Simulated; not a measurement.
## One crystal, many levels of theory: Ga2Se3 (Imm2)

What gap does each level of theory give for Ga2Se3 (Imm2), and in what time?

Program: an electronic-structure code. Level of theory: density functionals, hybrids and G0W0, plane waves, PAW. Results are calculated unless marked as measured.

Report form: the programs' logs are mostly left out.

In doubt: masses and optical values from hybrid runs of this build are listed as unsure (step 6), which bears on the screening that GW takes from such a start.

**1. The structure**

The structure is orthorhombic, space group Imm2 (No. 44). Conventional cell: a = 3.857 Å, b = 11.667 Å, c = 5.623 Å, α = 90.00°, β = 90.00°, γ = 90.00°. Nearest to Ga lie 4 Se at 2.34 to 2.46 Å. Se has 3 Ga at 2.45 to 2.46 Å nearest. Nearest to Se lie 2 Ga at 2.34 Å. Farther neighbours and most contacts between anions are not listed.

The cell and positions are those that the Materials Project relaxed with its own functionals (PBE, PBE+U or r2SCAN), kept fixed.

The logs state that the PAW files were generated under PBE.

**2. LDA on the 8×8×8 mesh**

Levels along a band path and on the mesh show where this functional puts the band edges.

This step: DFT, LDA, plane waves, PAW; PAW set soft_1.

Contents of input.yaml:

```yaml
crystal:
  lattice:
    - [-1.92872822, 5.83371546, 2.81172783]
    - [1.92872822, -5.83371546, 2.81172783]
    - [1.92872822, 5.83371546, -2.81172783]
  atoms:
    - { symbol: Ga, position: [0.66911762, 0.00901808, 0.66009953] }
    - { symbol: Ga, position: [0.34891855, 0.00901808, 0.33990047] }
    - { symbol: Se, position: [0.3976343, 0.23642511, 0.16120919] }
    - { symbol: Se, position: [0.07521592, 0.23642511, 0.83879081] }
    - { symbol: Se, position: [0.7591136, 0.25911361, 0.5] }
kpoints:
  mp_grid: { grid: [8, 8, 8] }
  band_path:
    path:
      - [[0.0, 0.0, 0.0], [0.5, -0.5, 0.5], [0.27732698, -0.27732698, 0.72267302]]
      - [[-0.27732698, 0.27732698, 0.27732698], [0.0, 0.0, 0.0], [0.30807592, 0.30807592, -0.30807592]]
      - [[0.69192408, -0.30807592, 0.30807592], [0.5, -0.5, 0.5]]
      - [[0.0, 0.0, 0.0], [0.0, 0.5, 0.0], [0.25, 0.25, 0.25], [0.5, 0.0, 0.0], [0.0, 0.0, 0.0], [0.0, 0.0, 0.5], [0.25, 0.25, 0.25]]
    npoints: 10
hamiltonian:
  xc: lda
  pseudopotentials: { kind: paw, paw: { folder: soft_1 }, xc_functional: pbe }
scf:
  occupations: { method: fermi_dirac, width: 0.02 }
  n_extra_bands: 5
output:
  eigenvalues: true
  write_density: true
  write_potential: true
  elf: true
  volumetric_format: npy
```

Started as:

```sh
$ dft run input.yaml --threads 3 --pin off --max-ram 92160MiB --backend cuda --events-out ev --progress --plain --runs-dir out --devices 1 --max-vram 13GiB
```

Wall time 15 s (1 × NVIDIA H100 80GB HBM3 (shared by 6 runs) with 3 threads of AMD EPYC 7R13 (Zen 3), shared host); peak memory 1.1 GiB.

Numbers from this step:

| Property | Result |
| --- | --- |
| filled bands | 37 |
| gap | 0.4117 eV |
| valence top at | X |
| conduction bottom at | Γ |
| least direct gap | 0.5390 eV |

Over mesh and path the gap is 0.412 eV, from k = (0.500, -0.500, 0.500) to k = Γ. The least direct gap found is 0.539 eV, at k = Γ.

**3. LDA+SOC on the 8×8×8 mesh**

This run has two-component orbitals with spin-orbit coupling.

This step: DFT, LDA with spin-orbit coupling, plane waves, PAW; PAW set soft_1.

Contents of input.yaml:

```yaml
crystal:
  lattice:
    - [-1.92872822, 5.83371546, 2.81172783]
    - [1.92872822, -5.83371546, 2.81172783]
    - [1.92872822, 5.83371546, -2.81172783]
  atoms:
    - { symbol: Ga, position: [0.66911762, 0.00901808, 0.66009953] }
    - { symbol: Ga, position: [0.34891855, 0.00901808, 0.33990047] }
    - { symbol: Se, position: [0.3976343, 0.23642511, 0.16120919] }
    - { symbol: Se, position: [0.07521592, 0.23642511, 0.83879081] }
    - { symbol: Se, position: [0.7591136, 0.25911361, 0.5] }
kpoints:
  mp_grid: { grid: [8, 8, 8] }
  band_path:
    path:
      - [0.0, 0.0, 0.0]
      - [0.5, -0.5, 0.5]
      - [0.27732698, -0.27732698, 0.72267302]
      - [-0.27732698, 0.27732698, 0.27732698]
      - [0.30807592, 0.30807592, -0.30807592]
      - [0.69192408, -0.30807592, 0.30807592]
      - [0.0, 0.5, 0.0]
      - [0.25, 0.25, 0.25]
    npoints: 1
hamiltonian:
  xc: lda
  pseudopotentials: { kind: paw_fr, paw: { folder: soft_1 }, xc_functional: pbe }
scf:
  occupations: { method: fermi_dirac, width: 0.02 }
  n_extra_bands: 10
magnetization:
  noncollinear: true
  spin_orbit: true
output:
  eigenvalues: true
```

Elapsed: 23 s, on 1 × NVIDIA H100 80GB HBM3 (shared by 6 runs) with 3 threads; peak memory 1.1 GiB; 35 s of CPU time.

This step gave:

```yaml
gap: 0.4162 eV
valence_top_at: X
conduction_bottom_at: Γ
least_direct_gap: 0.5217 eV
```

Over mesh and listed points the gap is 0.416 eV, from k = (0.500, -0.500, 0.500) to k = Γ. The least direct gap found is 0.522 eV, at k = Γ. LDA+SOC against LDA: 0.416 − 0.412 = +0.004 eV, with the same mesh, set of files (read in its fully relativistic form for the spin-orbit run) and cutoff, and both edges at the same k points. The spin-orbit run sees mesh and listed points alone, so its gap is an upper bound: the coupling can move an edge off these points, the more so as this crystal has no centre of inversion, and the change over the zone, its sign included where it is small, is not known.

**4. HSE06 on the 4×4×4 mesh**

HSE06 mixes in a quarter of exact exchange at short range.

This step: DFT, HSE06, plane waves, PAW; PAW set soft_1.

Edit input.yaml of step 3 so:

```diff
@@ -12,3 +12,3 @@
 kpoints:
-  mp_grid: { grid: [8, 8, 8] }
+  mp_grid: { grid: [4, 4, 4] }
   band_path:
@@ -25,10 +25,7 @@
 hamiltonian:
-  xc: lda
-  pseudopotentials: { kind: paw_fr, paw: { folder: soft_1 }, xc_functional: pbe }
+  xc: hse06
+  pseudopotentials: { kind: paw, paw: { folder: soft_1 } }
 scf:
-  occupations: { method: fermi_dirac, width: 0.02 }
-  n_extra_bands: 10
-magnetization:
-  noncollinear: true
-  spin_orbit: true
+  occupations: { method: fixed }
+  n_extra_bands: 5
 output:
```

Wall time 40 s (1 × NVIDIA H100 80GB HBM3 (shared by 6 runs) with 3 threads); peak memory 1.8 GiB; 59 s of CPU time.

This step gave:

```yaml
gap: 1.588 eV
valence_top_at: X
conduction_bottom_at: Γ
least_direct_gap: 1.711 eV
exact_exchange_fraction: 0.25
```

Over mesh and listed points the gap is 1.588 eV, from k = (0.500, -0.500, 0.500) to k = Γ. The least direct gap found is 1.711 eV, at k = Γ. HSE06 against LDA: 1.588 − 0.412 = +1.176 eV. The runs also differ in mesh (8×8×8 and 4×4×4), so how much of this comes from the functional alone is not known.

**5. G0W0@LDA, 6×6×6 mesh, 1002 empty bands, screening to 230 eV, PAW set soft_1 files**

G0W0 replaces the xc potential by a self-energy built once from the orbitals of the start. Levels are corrected in the window of bands that the input names, at points of the mesh.

This step: G0W0 on LDA, plane waves, PAW; PAW set soft_1.

Contents of input.yaml:

```yaml
crystal:
  lattice:
    - [-1.92872822, 5.83371546, 2.81172783]
    - [1.92872822, -5.83371546, 2.81172783]
    - [1.92872822, 5.83371546, -2.81172783]
  atoms:
    - { symbol: Ga, position: [0.66911762, 0.00901808, 0.66009953] }
    - { symbol: Ga, position: [0.34891855, 0.00901808, 0.33990047] }
    - { symbol: Se, position: [0.3976343, 0.23642511, 0.16120919] }
    - { symbol: Se, position: [0.07521592, 0.23642511, 0.83879081] }
    - { symbol: Se, position: [0.7591136, 0.25911361, 0.5] }
kpoints:
  mp_grid: { grid: [6, 6, 6] }
hamiltonian:
  xc: lda
  pseudopotentials: { kind: paw, paw: { folder: soft_1 }, xc_functional: pbe }
scf:
  occupations: { method: fixed }
gw:
  n_empty_bands: 1002
  ecut_chi: 230.0
  qp_bands: [v2, c2]
  qp_kpoints: band_edges
  screening: { model: contour_deformation }
```

Elapsed: 16 min, on 1 × NVIDIA H100 80GB HBM3 (shared by 6 runs) with 3 threads; peak memory 12 GiB.

Numbers from this step:

```
bands summed                                    : 1039
RPA ε∞ on this mesh (eigenvalues)               : 7.564, 7.732, 10.93
plane waves in the screening matrix             : 1005
G0W0 gap over the corrected points              : 1.543 eV
k of the valence top                            : -0.5, -0.5, -0.5
k of the conduction bottom                      : 0, 0, 0
starting gap on the mesh                        : 0.4105 eV
Z at the valence top                            : 0.7341
Z at the conduction bottom                      : 0.7722
least direct G0W0 gap over the corrected points : 1.657 eV
```

Over 19 of 46 irreducible mesh points the G0W0 gap is 1.543 eV, from k = (-0.500, -0.500, -0.500) to k = Γ. The LDA gap of this run on the mesh is 0.410 eV. The two states that bound the G0W0 gap lie that far apart at the start, so the correction of the gap is 1.543 − 0.410 = +1.133 eV. The program marks 14 of the 76 corrected levels as in doubt (Σc rises), neither edge state among them.

**6. G0W0@HSE06, 6×6×6 mesh, 465 empty bands, screening to 138 eV, PAW set soft_1 files**

This step: G0W0 on HSE06, plane waves, PAW; PAW set soft_1.

Edit input.yaml of step 5 so:

```diff
@@ -14,4 +14,4 @@
 hamiltonian:
-  xc: lda
-  pseudopotentials: { kind: paw, paw: { folder: soft_1 }, xc_functional: pbe }
+  xc: hse06
+  pseudopotentials: { kind: paw, paw: { folder: soft_1 } }
 scf:
@@ -19,4 +19,4 @@
 gw:
-  n_empty_bands: 1002
-  ecut_chi: 230.0
+  n_empty_bands: 465
+  ecut_chi: 138
   qp_bands: [v2, c2]
```

Run time: 9.7 min. Hardware: 1 × NVIDIA H100 80GB HBM3 (shared by 6 runs) with 3 threads; peak memory 5.1 GiB; 16 min of CPU time.

Numbers from this step:

```yaml
bands_summed: 502
rpa_eps_infinity_on_this_mesh_eigenvalues: 5.378, 5.553, 5.767
plane_waves_in_the_screening_matrix: 485
g0w0_gap_over_the_corrected_points: 2.137 eV
k_of_the_valence_top: -0.5, -0.5, -0.5
k_of_the_conduction_bottom: 0, 0, 0
starting_gap_on_the_mesh: 1.576 eV
z_at_the_valence_top: 0.7814
z_at_the_conduction_bottom: 0.8135
least_direct_g0w0_gap_over_the_corrected_points: 2.257 eV
```

Over 20 of 46 irreducible mesh points the G0W0 gap is 2.137 eV, from k = (-0.500, -0.500, -0.500) to k = Γ. The HSE06 gap of this run on the mesh is 1.576 eV. The two states that bound the G0W0 gap lie that far apart at the start, so the correction of the gap is 2.137 − 1.576 = +0.561 eV. G0W0@HSE06 against G0W0@LDA with 502 bands (a further run, in the table below): 2.137 − 1.642 = +0.495 eV, with the same mesh, files and cutoffs, and both edges at the same k points.

**7. Gap and time by level**

Each gap is the least one over the points named; times are wall times on shared hosts, not benchmarks. A G0W0 time includes the run's own self-consistent start. Runs with listed points see these and the mesh alone, so an edge that moves elsewhere is missed. Rows marked * are further runs, not shown as steps, whose inputs differ from the G0W0 step on the same start in the columns given; solver thresholds can differ too. Symmetry makes (0.500, -0.500, 0.500) and (-0.500, -0.500, -0.500) one point.

| level | mesh | files, cutoff | bands summed, screening | points | gap (eV) | valence top | conduction bottom | least direct gap (eV) | time |
| --- | --- | --- | --- | --- | --- | --- | --- | --- | --- |
| LDA | 8×8×8 | soft_1 PAW, 420 eV | - | mesh and path | 0.412 | (0.500, -0.500, 0.500) | Γ | 0.539 | 15 s |
| LDA+SOC | 8×8×8 | soft_1 PAW, 420 eV | - | mesh and listed points | 0.416 | (0.500, -0.500, 0.500) | Γ | 0.522 | 23 s |
| HSE06 | 4×4×4 | soft_1 PAW, 420 eV | - | mesh and listed points | 1.588 | (0.500, -0.500, 0.500) | Γ | 1.711 | 40 s |
| G0W0@LDA* | 6×6×6 | soft_1 PAW, 420 eV | 201, 69 eV | 19 of 46 irreducible mesh points | 1.560 | (-0.500, -0.500, -0.500) | Γ | 1.683 | 82 s |
| G0W0@LDA* | 6×6×6 | soft_1 PAW, 420 eV | 502, 138 eV | 19 of 46 irreducible mesh points | 1.642 | (-0.500, -0.500, -0.500) | Γ | 1.760 | 5 min |
| G0W0@LDA | 6×6×6 | soft_1 PAW, 420 eV | 1039, 230 eV | 19 of 46 irreducible mesh points | 1.543 | (-0.500, -0.500, -0.500) | Γ | 1.657 | 16 min |
| G0W0@LDA* | 4×4×4 | soft_1 PAW, 420 eV | 502, 138 eV | 10 of 18 irreducible mesh points | 1.657 | (-0.500, -0.500, -0.500) | Γ | 1.775 | 47 s |
| G0W0@HSE06 | 6×6×6 | soft_1 PAW, 420 eV | 502, 138 eV | 20 of 46 irreducible mesh points | 2.137 | (-0.500, -0.500, -0.500) | Γ | 2.257 | 9.7 min |

**8. Summary of results**

```
LDA, over mesh and path                                             : 0.412 eV
LDA+SOC, over mesh and listed points                                : 0.416 eV
HSE06, over mesh and listed points                                  : 1.588 eV
G0W0@LDA (1039 bands, 6×6×6), over 19 of 46 irreducible mesh points : 1.543 eV
G0W0@HSE06, over 20 of 46 irreducible mesh points                   : 2.137 eV
known limits                                                        : finite bands, screening cutoff and k mesh; no spin-orbit coupling in G0W0; d shells not analysed
```

In words: The rows run from 0.412 eV (LDA) to 2.137 eV (G0W0@HSE06). They differ in mesh, bands and screening cutoff of G0W0 and the points over which the gap was sought as well as in level, so only pairs that share these are like for like. LDA+SOC against LDA: 0.416 − 0.412 = +0.004 eV, with the same mesh, set of files (read in its fully relativistic form for the spin-orbit run) and cutoff, and both edges at the same k points. The spin-orbit run sees mesh and listed points alone, so its gap is an upper bound: the coupling can move an edge off these points, the more so as this crystal has no centre of inversion, and the change over the zone, its sign included where it is small, is not known. G0W0@HSE06 against G0W0@LDA with 502 bands: 2.137 − 1.642 = +0.495 eV, with the same mesh, files and cutoffs, and both edges at the same k points. G0W0@LDA (1039 bands, 6×6×6) moves the gap of its own start on the mesh by 1.543 − 0.410 = +1.133 eV, between the same two levels. Both edges that LDA shows over mesh and path lie at k points where levels were corrected. Levels at other points were not corrected, so a lower G0W0 gap elsewhere in the zone is not ruled out. G0W0@HSE06 moves the gap of its own start on the mesh by 2.137 − 1.576 = +0.561 eV, between the same two levels. Both edges that HSE06 shows over mesh and listed points lie at k points where levels were corrected. Levels at other points were not corrected, so a lower G0W0 gap elsewhere in the zone is not ruled out. What spin-orbit coupling does to the G0W0 levels was not computed, so no sum with the G0W0 gap is formed. For G0W0@LDA: from 201 bands and 69 eV to 1039 bands and 230 eV the gap moves by 1.543 − 1.560 = −0.017 eV (rung by rung 1.560, 1.642, 1.543 eV); bands and screening cutoff rise together, so their parts are not told apart. The gap turns back along the series (1.560, 1.642, 1.543 eV), so no line is drawn and the limit is not known. The other G0W0 rows are shown at one basis each (502 bands), so their distance from the limit is not known here. With the 4×4×4 mesh in place of the 6×6×6 mesh and all else as in the G0W0@LDA row with 502 bands, the gap differs by 1.657 − 1.642 = +0.015 eV, and that of the start by 0.407 − 0.410 = −0.003 eV. For G0W0@LDA (1039 bands, 6×6×6): the program marks 14 of the 76 corrected levels as in doubt (Σc rises), neither edge state among them. The G0W0 runs are scalar-relativistic. One-shot GW is known to converge slowly in bands for compounds with shallow d shells. The cell holds Ga; the filling of the d shell and its place against the gap were not analysed here. G0W0 is shown with one set of atomic data (soft_1 PAW), so the error from the files is not known here.

[Paths, hosts, dates, memory and timing lines, banners, echoed tables and standing remarks are left out of the program output.]

[Logs are printed without paths, hosts, clocks, repeated set-up lines and the standing remarks that a program may print on its own settings, such as how far it seeks lower states.]

[Runs of the session that timed out or met a known fault of the program may be left out.]

[Cells called generated may have been cut or substituted from an entry of the Crystallography Open Database or the Materials Project.]

[Hosts, paths, dates, database ids (printed as entryN), source tags and the programs' standing remarks are cut or masked in the printed files.]

[Where an RPA ε∞ is given, it is that of the G0W0 mesh and is not shown converged in it. Names of k-points follow the symmetry that the program found, which can be lower than the space group named. Band edges on a path are those of the sampled points; other points can move an edge, and change direct to indirect where valleys lie close.]

[Hybrid gaps are those of their k-mesh and are not shown converged in it.]
